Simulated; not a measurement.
## LaAgSb2 (P4/nmm): cost and accuracy of phonon frequencies

Wanted: the same phonon run on LaAgSb2 (P4/nmm) at several levels of theory.

Program: an electronic-structure code. Level of theory: DFT PBEsol, scalar-relativistic, plane waves, PAW, in the first sound run; inputs show where later runs differ. Results are calculated unless marked as measured.

The database entry behind the starting cell differs from later determinations by our own check (an axis about 0.8 % short against later determinations), so it need not match the best structure at ambient conditions.

### 1. Set-up

The structure is tetragonal, space group P4/nmm (No. 129). The conventional cell has a = 4.359 Å, b = 4.359 Å, c = 10.787 Å, α = 90.00°, β = 90.00°, γ = 90.00°. Nearest to La lie 8 Sb at 3.22 to 3.60 Å and 4 Ag at 3.34 Å. Nearest to Ag lie 4 Ag at 3.08 Å and 4 La at 3.34 Å. Nearest to Sb lie 4 Sb at 2.90 Å and 4 La at 3.22 Å. Sb has 8 Sb at 2.90 to 3.08 Å and 4 La at 3.60 Å nearest. Farther neighbours are not listed.

As a file:

```cif
data_structure
_symmetry_space_group_name_H-M 'P 1'
_symmetry_Int_Tables_number 1
_cell_length_a 4.3590
_cell_length_b 4.3590
_cell_length_c 10.7870
_cell_angle_alpha 90.000
_cell_angle_beta 90.000
_cell_angle_gamma 90.000
_cell_volume 204.96
loop_
_atom_site_label
_atom_site_type_symbol
_atom_site_fract_x
_atom_site_fract_y
_atom_site_fract_z
_atom_site_occupancy
La1 La 0.50000 0.00000 0.76510 1
La2 La 0.00000 0.50000 0.23490 1
Ag3 Ag 0.00000 0.00000 0.00000 1
Ag4 Ag 0.50000 0.50000 0.00000 1
Sb5 Sb 0.50000 0.00000 0.32200 1
Sb6 Sb 0.00000 0.50000 0.67800 1
Sb7 Sb 0.00000 0.00000 0.50000 1
Sb8 Sb 0.50000 0.50000 0.50000 1
```

### 2. Coarse relaxation

The start is far from rest, so a relaxation with loose tolerances brings it close first.

The input, input.yaml:

```yaml
crystal:
  lattice:
    - [4.359, 0.0, 0.0]
    - [0.0, 4.359, 0.0]
    - [0.0, 0.0, 10.787]
  atoms:
    - { symbol: La, position: [0.5, 0.0, 0.7651] }
    - { symbol: La, position: [0.0, 0.5, 0.2349] }
    - { symbol: Ag, position: [0.0, 0.0, 0.0] }
    - { symbol: Ag, position: [0.5, 0.5, 0.0] }
    - { symbol: Sb, position: [0.5, 0.0, 0.322] }
    - { symbol: Sb, position: [0.0, 0.5, 0.678] }
    - { symbol: Sb, position: [0.0, 0.0, 0.5] }
    - { symbol: Sb, position: [0.5, 0.5, 0.5] }
kpoints:
  mp_grid: { grid: [6, 6, 2] }
hamiltonian:
  xc: pbesol
scf:
  occupations: { method: gaussian, width: 0.1 }
output:
  forces: true
  stress: true
  eigenvalues: true
relax:
  adjacent_minimum: "off"
  f_tol: 0.05
  max_steps: 80
  cell: { stress_tol: 0.5 }
```

On the command line:

```sh
$ dft run input.yaml --threads 16 --pin off --max-ram 61440MiB --backend cuda --events-out ev --progress --plain --runs-dir out
```

Numbers of over 12 decimals in the logs are rounded to 6 here.

Log:

```text
The last accepted step is kept in <dir> (removed where the run ends without a failure and the disk answers)
Engine: dft, aarch64-unknown-linux-gnu
Pseudopotentials: kind: paw
Pseudopotential: La, paw, valence charge 11, recommended cutoff 420 eV (normal), La.paw
Pseudopotential: Ag, paw, valence charge 19, recommended cutoff 420 eV (normal), Ag.paw
Pseudopotential: Sb, paw, valence charge 15, recommended cutoff 420 eV (normal), Sb.paw
Functional definition: PBEsol
  exchange = pbesol_x
  correlation = pbesol_c
[...]
F+E_penalty+E_count = -53005.61640610 eV   max|allowed force component| = 1.161e-2 eV/Å   (the final SCF, on the basis selected at the relaxed cell)
  cell:  # Å, volume = 204.1357 Å³
    - [4.369089, 0.0, 0.0]
    - [0, 4.369089, 0.0]
    - [0.0, 0.0, 10.693924]
  atoms:
    - { symbol: La, position: [0.5, 0, 0.742131] }
    - { symbol: La, position: [0, 0.5, 0.257869] }
    - { symbol: Ag, position: [0, 0, -4.824483570900547e-19] }
    - { symbol: Ag, position: [0.5, 0.5, -4.824483570900547e-19] }
    - { symbol: Sb, position: [0.5, 0, 0.170638] }
    - { symbol: Sb, position: [0, 0.5, 0.829362] }
    - { symbol: Sb, position: [0, 0, 0.5] }
    - { symbol: Sb, position: [0.5, 0.5, 0.5] }
```

Run time: 6.3 s. Hardware: 1 × NVIDIA GB200 with 16 threads of Arm Neoverse V2, shared host; peak memory 1.2 GiB.

The steps of the relaxation:

```
step  energy less that of the first step (eV)  largest force component (eV/Å)  pressure (GPa)  volume (Å³)
   1                                   0.0000                          3.9996            7.85       204.96
   2                                  -1.5251                          2.5326            2.60       212.71
   3                                  -2.3740                          1.6966            0.94       213.15
   4                                  -3.0871                          1.6002           -0.30       212.09
   5                                  -3.9633                          1.7823           -0.99       208.96
   6                                  -4.8060                          1.7382           -1.28       205.96
   7                                  -5.4675                          1.4640           -0.54       201.77
   8                                  -5.9160                          0.9355            0.30       199.50
   9                                  -6.1858                          0.1766            0.27       201.63
  10                                  -6.2384                          0.3949            0.30       204.30
  11                                  -6.2656                          0.0551           -0.27       205.05
  12                                  -6.2679                          0.0116            0.04       204.14
  13                                  -6.2677                          0.0116            0.04       204.14
```

The log counts 1 steps on a newly chosen plane-wave basis, not all of them marked here; energy and pressure can jump at such steps.

The run keeps the 16 symmetry operations that it works with, so distortions that break them were not tested.

| conventional cell, symmetrised | before | after | change |
| --- | --- | --- | --- |
| a (Å) | 4.359 | 4.369 | +0.2 % |
| b (Å) | 4.359 | 4.369 | +0.2 % |
| c (Å) | 10.787 | 10.694 | -0.9 % |
| volume (Å³/atom) | 25.62 | 25.52 | -0.4 % |

The atoms that moved most (Å, as changes of fractional coordinates times the final cell):

| atom | dx | dy | dz | length |
| --- | --- | --- | --- | --- |
| Sb5 | 0.000 | 0.000 | -1.619 | 1.619 |
| Sb6 | 0.000 | 0.000 | 1.619 | 1.619 |
| La1 | 0.000 | 0.000 | -0.246 | 0.246 |
| La2 | 0.000 | 0.000 | 0.246 | 0.246 |

The relaxed structure:

```cif
data_structure
_symmetry_space_group_name_H-M 'P 1'
_symmetry_Int_Tables_number 1
_cell_length_a 4.3691
_cell_length_b 4.3691
_cell_length_c 10.6939
_cell_angle_alpha 90.000
_cell_angle_beta 90.000
_cell_angle_gamma 90.000
_cell_volume 204.14
loop_
_atom_site_label
_atom_site_type_symbol
_atom_site_fract_x
_atom_site_fract_y
_atom_site_fract_z
_atom_site_occupancy
La1 La 0.50000 0.00000 0.74213 1
La2 La 0.00000 0.50000 0.25787 1
Ag3 Ag 0.00000 0.00000 0.00000 1
Ag4 Ag 0.50000 0.50000 0.00000 1
Sb5 Sb 0.50000 0.00000 0.17064 1
Sb6 Sb 0.00000 0.50000 0.82936 1
Sb7 Sb 0.00000 0.00000 0.50000 1
Sb8 Sb 0.50000 0.50000 0.50000 1
```

Numbers from this step:

```yaml
pressure: 0.04295 GPa
volume_per_atom: 25.52 Å³
gap_on_the_k_mesh: 0 eV
```

In this step the volume went from 25.62 to 25.52 Å³/atom.

### 3. Relaxation

Harmonic phonons are second derivatives at a point where the forces vanish, and they are wanted at zero stress, so atoms and cell are relaxed first.

The input, input.yaml:

```yaml
crystal:
  lattice:
    - [4.3690889222, 0.0, 0.0]
    - [0.0, 4.3690889222, 0.0]
    - [0.0, 0.0, 10.6939244233]
  atoms:
    - { symbol: La, position: [0.5, 0.0, 0.7421308844] }
    - { symbol: La, position: [0.0, 0.5, 0.2578691156] }
    - { symbol: Ag, position: [0.0, 0.0, 0.0] }
    - { symbol: Ag, position: [0.5, 0.5, 0.0] }
    - { symbol: Sb, position: [0.5, 0.0, 0.1706383762] }
    - { symbol: Sb, position: [0.0, 0.5, 0.8293616238] }
    - { symbol: Sb, position: [0.0, 0.0, 0.5] }
    - { symbol: Sb, position: [0.5, 0.5, 0.5] }
kpoints:
  mp_grid: { grid: [8, 8, 4] }
hamiltonian:
  xc: pbesol
scf:
  occupations: { method: gaussian, width: 0.1 }
output:
  forces: true
  stress: true
  eigenvalues: true
relax:
  adjacent_minimum: "off"
  f_tol: 0.005
  max_steps: 80
  cell: { stress_tol: 0.05 }
```

Log:

```text
[...]
GPU FFT provider: cuFFT
GPU libraries: cuBLAS 13.8.1, cuFFT 12.4.0, cuSOLVER 12.3.2
[...]
Crystal: 8 atoms, lattice volume = 204.136 Å³
Basis set: ecut = 420 eV, 4035 PW (Γ), exchange–correlation on 60×60×144 points (8 copies of the dense FFT grid, shifted against one another)
[...]
cell:  # Å, volume = 204.3657 Å³
    - [4.373506, 0, 0.0]
    - [0, 4.373506, 0.0]
    - [0.0, 0.0, 10.684360]
  atoms:
    - { symbol: La, position: [0.5, 0, 0.741404] }
    - { symbol: La, position: [0, 0.5, 0.258596] }
    - { symbol: Ag, position: [0, 0, 0] }
    - { symbol: Ag, position: [0.5, 0.5, 0] }
    - { symbol: Sb, position: [0.5, 0, 0.170064] }
    - { symbol: Sb, position: [0, 0.5, 0.829936] }
    - { symbol: Sb, position: [0, 0, 0.5] }
    - { symbol: Sb, position: [0.5, 0.5, 0.5] }
[key lines of the parts left out:]
SCF converged after 6 iterations
Free energy (F): -53005.585812 eV
Fermi energy:    12.684745 eV
P = ⅓ Tr σ = 0.0009 GPa (0.009 kbar)
```

It took 3.4 s on 1 × NVIDIA GB200 with 16 threads; peak memory 1.2 GiB; 18 s of CPU time.

Step by step:

| step | energy less that of the first step (eV) | largest force component (eV/Å) | pressure (GPa) | volume (Å³) |
| --- | --- | --- | --- | --- |
| 1 | 0.0000 | 0.0664 | 0.07 | 204.14 |
| 2 | 0.0000 | 0.0658 | -0.11 | 204.69 |
| 3 | -0.0010 | 0.0016 | 0.00 | 204.37 |
| 4* | -0.0010 | 0.0015 | 0.00 | 204.37 |

Relaxation steps marked * repeat the geometry before them on a plane-wave basis chosen anew for their cell, so energy and pressure can jump there.

The run keeps the 16 symmetry operations that it works with, so distortions that break them were not tested.

```csv
"conventional cell, symmetrised",before,after,change
a (Å),4.369,4.374,+0.1 %
b (Å),4.369,4.374,+0.1 %
c (Å),10.694,10.684,-0.1 %
volume (Å³/atom),25.52,25.55,+0.1 %
```

This step gave:

| Property | Result |
| --- | --- |
| pressure | 9.35e-4 GPa |
| volume per atom | 25.55 Å³ |

In this step the volume went from 25.52 to 25.55 Å³/atom.

### 4. Tight relaxation

Phonons need a cell at rest on their own settings, so the relaxation is repeated with tight tolerances on forces and stress, using the mesh and the filling of the phonon run that follows.

The input, input.yaml:

```yaml
crystal:
  lattice:
    - [4.3735063991, 0.0, 0.0]
    - [0.0, 4.3735063991, 0.0]
    - [0.0, 0.0, 10.6843598059]
  atoms:
    - { symbol: La, position: [0.5, 0.0, 0.7414042442] }
    - { symbol: La, position: [0.0, 0.5, 0.2585957558] }
    - { symbol: Ag, position: [0.0, 0.0, 0.0] }
    - { symbol: Ag, position: [0.5, 0.5, 0.0] }
    - { symbol: Sb, position: [0.5, 0.0, 0.1700642325] }
    - { symbol: Sb, position: [0.0, 0.5, 0.8299357675] }
    - { symbol: Sb, position: [0.0, 0.0, 0.5] }
    - { symbol: Sb, position: [0.5, 0.5, 0.5] }
kpoints:
  mp_grid: { grid: [8, 8, 4] }
hamiltonian:
  xc: pbesol
scf:
  occupations: { method: methfessel_paxton, width: 0.15 }
output:
  forces: true
  stress: true
  eigenvalues: true
relax:
  adjacent_minimum: "off"
  f_tol: 0.001
  max_steps: 60
  cell: { stress_tol: 0.01 }
```

Log:

```text
[...]
GPU FFT provider: cuFFT
GPU libraries: cuBLAS 13.8.1, cuFFT 12.4.0, cuSOLVER 12.3.2
[...]
Crystal: 8 atoms, lattice volume = 204.366 Å³
Basis set: ecut = 420 eV, 4019 PW (Γ), exchange–correlation on 60×60×144 points (8 copies of the dense FFT grid, shifted against one another)
[...]
- [0, 4.372046, 0.0]
    - [0.0, 0.0, 10.692498]
  atoms:
    - { symbol: La, position: [0.500000, 0, 0.741419] }
    - { symbol: La, position: [0, 0.500000, 0.258581] }
    - { symbol: Ag, position: [0, 0, 0] }
    - { symbol: Ag, position: [0.500000, 0.500000, 0] }
    - { symbol: Sb, position: [0.500000, 0, 0.170020] }
    - { symbol: Sb, position: [0, 0.500000, 0.829980] }
    - { symbol: Sb, position: [0, 0, 0.500000] }
    - { symbol: Sb, position: [0.500000, 0.500000, 0.500000] }
[key lines of the parts left out:]
SCF converged after 8 iterations
Free energy (F): -53005.580051 eV
Fermi energy:    12.683144 eV
P = ⅓ Tr σ = -0.0011 GPa (-0.011 kbar)
```

Elapsed: 3.4 s, on 1 × NVIDIA GB200 with 16 threads; peak memory 1.1 GiB.

Little changed from the start: no atom moved by 0.005 Å and no cell edge by 0.1 %.

Numbers from this step:

| Quantity | Value |
| --- | --- |
| pressure | -0.001088 GPa |

The largest force component left is 0.39 meV/Å and the pressure is -0.001 GPa, within the tolerances set. The cell now holds 25.55 Å³/atom.

### 5. Phonons at this level, level PBEsol, PAW

Phonons at the base level, against which the other rungs are read.

The input, input.yaml:

```yaml
crystal:
  lattice:
    - [4.3720459248, 0.0, 0.0]
    - [0.0, 4.3720459248, 0.0]
    - [0.0, 0.0, 10.6924981454]
  atoms:
    - { symbol: La, position: [0.5, 0.0, 0.7414186119] }
    - { symbol: La, position: [0.0, 0.5, 0.2585813881] }
    - { symbol: Ag, position: [0.0, 0.0, 0.0] }
    - { symbol: Ag, position: [0.5, 0.5, 0.0] }
    - { symbol: Sb, position: [0.5, 0.0, 0.1700199446] }
    - { symbol: Sb, position: [0.0, 0.5, 0.8299800554] }
    - { symbol: Sb, position: [0.0, 0.0, 0.5] }
    - { symbol: Sb, position: [0.5, 0.5, 0.5] }
kpoints:
  mp_grid: { grid: [8, 8, 4] }
hamiltonian:
  xc: pbesol
scf:
  occupations: { method: methfessel_paxton, width: 0.15 }
output:
  eigenvalues: true
phonons:
  method: dfpt
```

Log:

```text
zone centre: on kpoints.mp_grid the ground state, and the responses unless they are solved on pairs of k-points, stand on 75 of the mesh's 256 k-points, reduced under 4 symmetry operations, with k and −k counted as one. Each operation leaves every solved displacement unchanged or reverses it
[...]
GPU FFT provider: cuFFT
GPU libraries: cuBLAS 13.8.1, cuFFT 12.4.0, cuSOLVER 12.3.2
[...]
Crystal: 8 atoms, lattice volume = 204.385 Å³
Basis set: ecut = 420 eV, 4035 PW (Γ), exchange–correlation on 60×60×144 points (8 copies of the dense FFT grid, shifted against one another)
Bands: 72, of which v1, the nominal top of the filled ones, is band 60 counted from 1 (59 counted from 0)
Symmetry: 16 space group operations
k-points: 75 of 256 (irreducible under 4 space group operations, time reversal used)
[...]
GPU buffer pool allocated for 64800 grid points (all kernels)
[...]
SCF iter   1: F=—  HF=-53005.596998 eV  |F-HF|=—  |Δ(HF+E_count)|=         —  Δρ=6.09e-3  dr2=1.10e-1  ethr=1.77e-3  ⟨swp⟩=6.0  Hψ=19109  notcnv=0
[...]
SCF iter  12: F=-53005.580051 eV  HF=-53005.580051 eV  |F-HF|=7.28e-12  |Δ(HF+E_count)|=  2.18e-11  S|Δr|=    0.00e0  Δρ=4.59e-8  dr2=6.57e-12  ethr=1.00e-12  ⟨swp⟩=9.5  Hψ=39780  notcnv=0
SCF 1 converged in 12 iterations: F = -53005.580051 eV  dr2 = 6.57e-12
[...]
NSCF: frozen V_eff on 45 k-points
WARN: eigensolver did not converge (k=16): 1 band(s) unlocked after 20 sweeps at ethr=1.74e-12 eV (storage-precision floor; scheduled 1.00e-12 eV) (lowest unlocked band 71, counted from 0; max residual 1.03e-4 eV among the unlocked bands, 1.03e-4 eV over every band; other slots of this pass that fall short are told together in one closing line; warning suppressed until the next SCF loop or pass starts)
WARN: eigensolver did not converge in 3 slots of this pass, the one above among them; of largest residual over every band (k=16): 1 band(s) unlocked (lowest unlocked band 71, counted from 0; max residual 1.03e-4 eV among the unlocked bands, 1.03e-4 eV over every band); of lowest unlocked band (k=16): band 71
[...]
DFPT response loops at q = (0, 0, 0) (fractional): preconditioner auto → Kerker (q_TF=auto, 2.497 Å⁻¹) (partly filled bands, converged f_vac=0.000); β = 1.00, the filter's whole step (`scf.mixing.beta` (0.50) is not read by the response loops under this deck's `scf.mixing.preconditioner`; to damp them name `kerker` or `kerker_dos`, under which they read `scf.mixing.beta`, and type it under 1.00, their step now; both keys bind the ground state too); Anderson in place of MSR1; while a model of the screening serves, it and β = 1 on shorter waves in the place of filter and β
SCF converged after 12 iterations
[...]
Free energy (F): -53005.580051 eV
[...]
Internal energy: -53005.582645 eV  (E = F + TS)
E sigma→0 (E₀):  -53005.580700 eV
Entropy (-TS):   0.002594 eV (0.324 meV/atom)
Fermi energy:    12.683144 eV
[...]
--- Band table (eV; the first three rows and the last of 75) ---
  k-point 0: bands = [... 56 lower, 11.4928, 11.9577, 12.9706, 13.0572, 13.0572, 14.0981, 14.4976, 14.6660, ... 8 higher]
  k-point 1: bands = [... 56 lower, 11.5625, 11.7351, 12.8761, 13.0884, 13.0884, 14.0855, 14.4405, 14.6761, ... 8 higher]
  k-point 2: bands = [... 56 lower, 11.4575, 11.6424, 12.7713, 13.1190, 13.1190, 14.0747, 14.4054, 14.6595, ... 8 higher]
  k-point 74: bands = [... 56 lower, 10.6988, 10.6988, 11.0583, 11.0583, 14.3420, 14.3420, 14.6219, 14.6219, ... 8 higher]
--- Phonons (Γ-DFPT): 8 representative perturbations + reference (Σ response iterations 38) ---
  ASR residual: 1.666e-4 → 0.000e0 eV/Å²; symmetrization residual: 3.545e-9 eV/Å²
  ASR residual per site (eV/Å²): 5.95e-5 5.95e-5 1.67e-4 1.67e-4 6.44e-5 6.44e-5 4.86e-6 4.86e-6
  Γ frequencies (cm⁻¹): 0.00 0.00 0.00 53.94 53.94 59.31 59.31 77.26 79.79 79.79 94.25 94.25 100.06 102.92 103.29 103.29 109.91 122.84 131.14 142.01 142.48 142.48 161.61 161.61
  non-analytic LO–TO correction: not included (Born effective charges unavailable; polar crystals: no LO–TO splitting at Γ)
```

Run time: 11 s. Hardware: 1 × NVIDIA GB200 with 16 threads; peak memory 5.1 GiB; 39 s of CPU time.

In the SCF lines HF is the Harris–Foulkes energy and dr2 the Hartree energy of the density residual, in eV; the loop may stop once dr2 is under the threshold and the program's other checks hold. Hψ counts applications of the Hamiltonian.

Numbers from this step:

* sum-rule residual before enforcement: 1.67e-4 eV/Å²
* point group: 4/mmm
* highest optical mode at the zone centre (no LO-TO term): 161.6 cm⁻¹
* lowest optical zone-centre mode: 53.94 cm⁻¹

Patterns of degenerate modes are one choice out of their space. The modes at Γ (shares of kinetic energy by element, %):

```csv
mode,frequency (cm⁻¹),symmetry,La %,Ag %,Sb %
1,0.0,acoustic,28,22,50
2,0.0,acoustic,28,22,50
3,0.0,acoustic,28,22,50
4,53.9,Eg,37,19,44
5,53.9,Eg,37,19,44
6,59.3,Eu,1,23,76
7,59.3,Eu,1,23,76
8,77.3,A2u,15,21,64
9,79.8,Eg,0,10,89
10,79.8,Eg,0,10,89
11,94.2,Eu,36,50,14
12,94.2,Eu,36,50,14
13,100.1,B1g,0,44,56
14,102.9,B1g,0,56,44
15,103.3,Eg,36,58,6
16,103.3,Eg,36,58,6
17,109.9,A1g,59,0,41
18,122.8,A1g,41,0,59
19,131.1,A2u,29,20,50
20,142.0,A2u,28,36,36
21,142.5,Eu,35,4,61
22,142.5,Eu,35,4,61
23,161.6,Eg,26,13,61
24,161.6,Eg,26,13,61
```

Displacements in mode 4 (53.9 cm⁻¹), the largest set to 1:
```
La1 -0.97 -0.08  0.00
La2  0.97  0.08  0.00
Ag3  0.78 -0.06  0.00
Ag4 -0.78  0.06  0.00
Sb5  1.00  0.08  0.00
Sb6 -1.00 -0.08  0.00
Sb7 -0.52  0.04  0.00
Sb8  0.52 -0.04  0.00
```

Displacements in mode 6 (59.3 cm⁻¹), the largest set to 1:
```
La1 -0.12  0.00  0.00
La2 -0.12  0.00  0.00
Ag3 -0.62  0.00  0.00
Ag4 -0.62  0.00  0.00
Sb5 -0.32  0.00  0.00
Sb6 -0.32  0.00  0.00
Sb7  1.00  0.01  0.00
Sb8  1.00  0.01  0.00
```

Acoustic zeros apart, the lowest mode solved is real, 53.9 cm⁻¹.

[end of part 1 of 2]

[Logs are printed without paths, hosts, clocks, repeated set-up lines and the standing remarks that a program may print on its own settings, such as how far it seeks lower states.]

[Hosts, paths, dates, database ids (printed as entryN), source tags and the programs' standing remarks are cut or masked in the printed files.]
